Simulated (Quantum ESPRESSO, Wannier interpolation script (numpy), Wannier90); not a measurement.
# Strain and the Hall conductivities of FeNi, part 2 of 2

Aim: follow the Hall conductivities of FeNi as the cell is strained.

Quantum ESPRESSO and Wannier90; PBE, plane waves, spinors with spin–orbit coupling; Wannier interpolation.

So far. Step 6 (Sums over the zone): On the meshes from coarse to fine the spin Hall component z:xy at 200 K reads 126, 119 and 119 (hbar/e) S/cm. The last step changes it by under 1 %, so at the Fermi energy the sum has settled for this model. Step 7 (The state with spin–orbit coupling, Quantum ESPRESSO): The run ends ferromagnetic, in the typed pattern.

### Step 9. Sums over the zone

Level of this step: Wannier interpolation of PBE plane-wave DFT on spinors with spin-orbit coupling, PseudoDojo norm-conserving fully relativistic potentials; rigid bands, intrinsic parts; majority spin along the axis (Wannier interpolation script (numpy)).

The same sums are made on Wannier90's model.

File berry.in:

```
seed = w
model = wannier90
reduce_mesh = true
fermi_energy = 17.38511
temperature = 200
threads = 4
electrons = 18
moments = -0.000 -0.000 2.822  -0.000 0.000 0.709
meshes = 30 30 24  65 65 52  95 95 76
outer_window = 8.59 68.28
frozen_window = 8.59 20.39
broadening = 0.05
plane = -0.5 -0.5 -0.0  1 0 0  0 1 0
plane_points = 61
node_window = 0.2
node_mesh = 14
```

Run with:

```sh
$ python berry.py berry.in
```

What it wrote:

```text
Wannier interpolation of Berry-phase quantities

 bands 74, functions 36, k-points 100 (5 5 4), neighbours 6
 states in the outer window: 64 to 73; frozen: 20 to 24
 subspace: Omega_I = 18.8417 A^2 [...]; least singular value of the projections 2.70e-01; [...]; share on the trial orbitals 0.9792
 total spread 34.5963 A^2
   n      centre (A)                     spread (A^2)
   1    0.0000    0.0000    0.0000     1.6194
   2    0.0000    0.0000    0.0000     1.6352
   3    0.0000    0.0000    0.0000     1.5652
   4    0.0000    0.0000    0.0000     1.5939
   5    0.0000    0.0000    0.0000     1.5323
   6    0.0000    0.0000    0.0000     1.5640
[...]
sums are averaged over 16 operations of the point group (8 with time reversal)
 Fermi level of the model for 18 electrons at 200 K: 17.4392 eV (+54 meV from the typed one)
 model ready after 17 s

 anomalous Hall conductivity at the Fermi level (S/cm)
   mesh            T = 0: yz          zx          xy    |  T: yz          zx          xy       seconds   points summed
   30   30   24          0.0         0.0      -167.5  |         0.0         0.0      -104.6      25.6     21600
   65   65   52          0.0         0.0      -172.9  |         0.0         0.0      -140.7      22.6     19600
   95   95   76          0.0         0.0      -100.0  |         0.0         0.0      -147.5      67.8     55000
 mesh 30 30 24: spin Hall z:xy x:yz y:zx     118.8     214.6     190.2; orbital    1284.6    1796.8    1532.9; Nernst   0.000   0.000  -0.617
 mesh 65 65 52: spin Hall z:xy x:yz y:zx     114.4     250.7     172.5; orbital    1282.3    1823.7    1530.8; Nernst   0.000   0.000  -0.093
 mesh 95 95 76: spin Hall z:xy x:yz y:zx     115.2     257.7     171.5; orbital    1284.2    1818.3    1529.5; Nernst   0.000   0.000  -0.131
 largest part removed by the averaging on the shifted mesh 30 30 24 (noise of model and mesh): ahc 3, shc 165, ohc 58

 at the Fermi level, T = 200 K: states below 18.000, density of states 1.389 /eV a cell
 anomalous Nernst conductivity yz zx xy (A/(m K)):     0.000     0.000    -0.131
 plasma energies xx yy zz (eV):    6.576    6.576    6.167
 spin moment of the model (muB):    0.000    0.000    3.396
 orbital moment about the atoms (muB):   0.0000   0.0000   0.1129
 spin Hall conductivity ((hbar/e) S/cm); rows current, columns field
   x         0.0        0.0        0.0
             0.0        0.0      257.7
             0.0     -171.5        0.0
   y         0.0        0.0     -257.7
             0.0        0.0        0.0
           171.5        0.0        0.0
   z         0.0      115.2        0.0
          -115.2        0.0        0.0
             0.0        0.0        0.0
 orbital (atom-centred) Hall conductivity ((hbar/e) S/cm); rows current, columns field
   x         0.0        0.0        0.0
             0.0        0.0     1818.3
             0.0    -1529.5        0.0
   y         0.0        0.0    -1818.3
             0.0        0.0        0.0
          1529.5        0.0        0.0
   z         0.0     1284.2        0.0
         -1284.2        0.0        0.0
             0.0        0.0        0.0
[...]
curvature map on 61 x 61 points: largest |Omega| x y z (A^2)        0.0        0.0        3.9

 touching points of neighbouring bands within 0.2 eV: 8 found (9 s; the search isn't exhaustive)
    k (fractional)              lower band  E-EF (eV)  Chern number
  -0.1296  -0.4754   0.0000       17      -0.054 line or unresolved
  -0.4754  -0.1296   0.0000       17      -0.054 line or unresolved
   0.1322  -0.4692   0.0000       17      -0.039 line or unresolved
  -0.4692   0.1322   0.0000       17      -0.039 line or unresolved
  -0.2107   0.1700   0.5000       19      -0.044 line or unresolved
   0.1700  -0.2107  -0.5000       19      -0.044 line or unresolved
  -0.1409   0.2342   0.5000       19      -0.108 line or unresolved
   0.2342  -0.1409   0.5000       19      -0.108 line or unresolved

 done after 149 s
```

Wall time 2.5 min (4 threads of Intel Xeon at 2.70GHz, shared host); peak memory 0.45 GiB.

Counting electrons on the dense mesh moves the Fermi energy by +54 meV from the typed one; the mesh and smearing of the self-consistent run and the miss of the model all enter. All sums of the script use the moved value.

The model follows the run's bands within 1.5 eV of the Fermi energy to 19 meV r.m.s. and 221 meV at worst, inside the 50 and 400 meV that were set as limits.

On the meshes from coarse to fine the Hall conductivity along the spin axis at 200 K reads -105, -141 and -148 S/cm. The last step changes it by about 5 %.

On the meshes from coarse to fine the spin Hall component z:xy at 200 K reads 119, 114 and 115 (hbar/e) S/cm. The last step changes it by under 1 %, so at the Fermi energy the sum has settled for this model.

### Step 10. The other members

The remaining members follow the same steps, on meshes that follow the cell. Their meshes and the values on the three meshes of the zone sum are listed; a run whose values don't stand shows the reason.

```csv
run,SCF mesh,Wannier mesh,finest sum,net moment (μB),"Hall value where the run is magnetic, else spin Hall, on the three meshes"
axial strain -0.040,8×8×6,5×5×4,95×95×76,3.41,"-197, -152, -177"
axial strain +0.080,9×9×6,6×6×4,102×102×68,3.22,"-132, -123, -144"
volume strain -0.030,8×8×6,6×6×4,102×102×68,3.36,"-103, -153, -165"
```

### Step 11. Side by side

```csv
run,Hall conductivity along the spin axis (S/cm),spin Hall conductivity ((hbar/e) S/cm),"miss along the path near the Fermi energy, r.m.s. (eV)"
unstrained,-143,119,0.0191
volume strain +0.030,-148,115,0.0194
axial strain -0.040,-177,110,0.0236
axial strain +0.080,-144,158,0.005
volume strain -0.030,-165,117,0.0043
```

The runs together. The anomalous Hall conductivity by shift of the Fermi energy, zero at the neutral filling:

```csv
shift of the Fermi energy (eV),unstrained (S/cm),volume strain +0.030 (S/cm),axial strain -0.040 (S/cm),axial strain +0.080 (S/cm),volume strain -0.030 (S/cm)
-1.50,-109,-311,805,734,153
-1.40,547,351,-189,29.7,1050
-1.25,-42.4,-91.4,-2604,-132,222
-1.15,-1487,-1632,-3389,-572,-1371
-1.00,-3138,-3206,-1445,60.3,-2880
-0.90,-2592,-2254,-1074,-546,-2396
-0.80,-1663,-529,-651,-1203,-2267
-0.65,-744,-648,-355,-2655,-999
-0.55,-801,-657,-284,-2306,-912
-0.40,-693,-666,-429,-570,-694
-0.30,-381,-403,-479,-375,-417
-0.20,-268,-263,-395,-394,-261
-0.05,-182,-165,-209,-269,-166
0.00,-143,-148,-177,-144,-165
0.05,-115,-136,-151,-87.8,-146
0.20,-98.8,-65.3,-91.2,-15.2,-106
0.30,-39.3,-54.2,-13.5,90.2,-72.4
0.40,18.4,80.1,295,82.3,8.5
0.55,313,363,445,-45,332
0.65,378,393,403,228,128
0.80,544,479,-20.1,670,502
0.90,219,198,-226,498,260
1.00,-259,-231,499,126,-297
1.15,602,535,234,30.7,560
1.25,391,279,-384,248,449
1.40,-252,-190,-181,334,-238
1.50,76,94.8,84.1,120,-52.1
```

### Step 12. What came out

| Property | Result |
| --- | --- |
| Hall conductivity along the spin axis, unstrained | -143 S/cm, in doubt |
| Hall conductivity along the spin axis, volume strain +0.030 | -148 S/cm |
| Hall conductivity along the spin axis, axial strain -0.040 | -177 S/cm, in doubt |
| Hall conductivity along the spin axis, axial strain +0.080 | -144 S/cm, in doubt |
| Hall conductivity along the spin axis, volume strain -0.030 | -165 S/cm |

**Reading.** The Hall conductivity along the spin axis spans -177 to -143, but some of these values are in doubt, so no trend is shown. Atoms moved with the cell and were not relaxed. In doubt for unstrained: the Hall value (not converged in the mesh) and the spin Hall value (on the coarsest mesh the averaging over the point group removed a part that isn't small against it). In doubt for volume strain +0.030: the spin Hall value (on the coarsest mesh the averaging over the point group removed a part that isn't small against it). In doubt for axial strain -0.040: the Hall value (not converged in the mesh) and the spin Hall value (on the coarsest mesh the averaging over the point group removed a part that isn't small against it). In doubt for axial strain +0.080: the Hall value (not converged in the mesh). In doubt for volume strain -0.030: the spin Hall value (on the coarsest mesh the averaging over the point group removed a part that isn't small against it). The net moments of the self-consistent runs, an atom, are 1.70 μB (unstrained), 1.72 μB (volume strain +0.030), 1.71 μB (axial strain -0.040), 1.61 μB (axial strain +0.080) and 1.68 μB (volume strain -0.030). The last mesh step of the sums reaches 26 S/cm, and differences under that aren't resolved. Axial strain changes the main axis by the stated share at fixed volume. Only the intrinsic part is computed; wherever there are carriers, scattering adds side-jump and skew parts of either sign. The typed magnetic state was kept; it was not shown to be the lowest, and a real sample may order otherwise.

[Logs and program files are shortened in this print: banners, set-up blocks, solver, clock and traceback lines can be left out without a mark of their own.]

[Logs are printed without paths, hosts, clocks, repeated set-up lines and the standing remarks that a program may print on its own settings, such as how far it seeks lower states.]

[Hosts, paths, dates, database ids (printed as entryN), source tags and the programs' standing remarks are cut or masked in the printed files.]

[Where a cell is said to come from a database of computed structures, the database is the Materials Project.]

[Lattice constants of own cells that a recipe calls measured were typed without a cited source.]

[This study's Quantum ESPRESSO runs used version 7.5.]
